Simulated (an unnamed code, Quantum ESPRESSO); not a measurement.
The system is RbBr, space group Fm-3m.

It takes space group Fm-3m (No. 225, cubic). Conventional cell: a = 6.667 Å, b = 6.667 Å, c = 6.667 Å, α = 90.00°, β = 90.00°, γ = 90.00°. Nearest to Rb lie 6 Br at 3.33 Å. Br has 6 Rb at 3.33 Å nearest. Farther neighbours and most contacts between anions are not listed.

```cif
data_structure
_symmetry_space_group_name_H-M 'P 1'
_symmetry_Int_Tables_number 1
_cell_length_a 4.7142
_cell_length_b 4.7142
_cell_length_c 4.7142
_cell_angle_alpha 60.000
_cell_angle_beta 60.000
_cell_angle_gamma 60.000
_cell_volume 74.08
loop_
_atom_site_label
_atom_site_type_symbol
_atom_site_fract_x
_atom_site_fract_y
_atom_site_fract_z
_atom_site_occupancy
Rb1 Rb 0.00000 0.00000 0.00000 1
Br2 Br 0.50000 0.50000 0.50000 1
```

Method: DFT LDA, scalar-relativistic, plane waves, PseudoDojo norm-conserving pseudopotentials (unnamed code). Settings: cutoff 598.65 eV, 6×6×6 k-mesh, fixed occupations.

The database entry behind the starting cell differs from later determinations by our own check (about 0.5 % short), so it need not match the best structure at ambient conditions.

Question: Give the Born charge (rows field, columns displacement) at this level of theory.

Neutrality makes the Born charges add up to zero. The most electronegative element, Br, alone carries negative charge. Mean Born charge (rows field, columns displacement): Rb1 1.14, Br2 -1.14 e.

Born charge (rows field, columns displacement) (e), principal values of the symmetric part by kind of site:

```csv
atom,atoms with these values,low,middle,high,mean
Rb1,1,1.14,1.14,1.14,1.14
Br2,1,-1.14,-1.14,-1.14,-1.14
```

In full for Rb1:

```
1.14 0.00 0.00
0.00 1.14 0.00
0.00 0.00 1.14
```

The run (unnamed code, DFPT phonons and Raman tensors, LDA, RbBr, 2 atoms, k-mesh 6×6×6, cutoff 598.6 eV) took 62 s on 2 threads of Intel Xeon Platinum 8488C (Sapphire Rapids), shared host.

[Host names and launcher messages were left out of these logs when they were recorded.]

[Logs are printed without paths, hosts, clocks, repeated set-up lines and the standing remarks that a program may print on its own settings, such as how far it seeks lower states.]

[Hosts, paths, dates, database ids (printed as entryN), source tags and the programs' standing remarks are cut or masked in the printed files.]

[This study's Quantum ESPRESSO runs used a patched development version (8.0dev).]
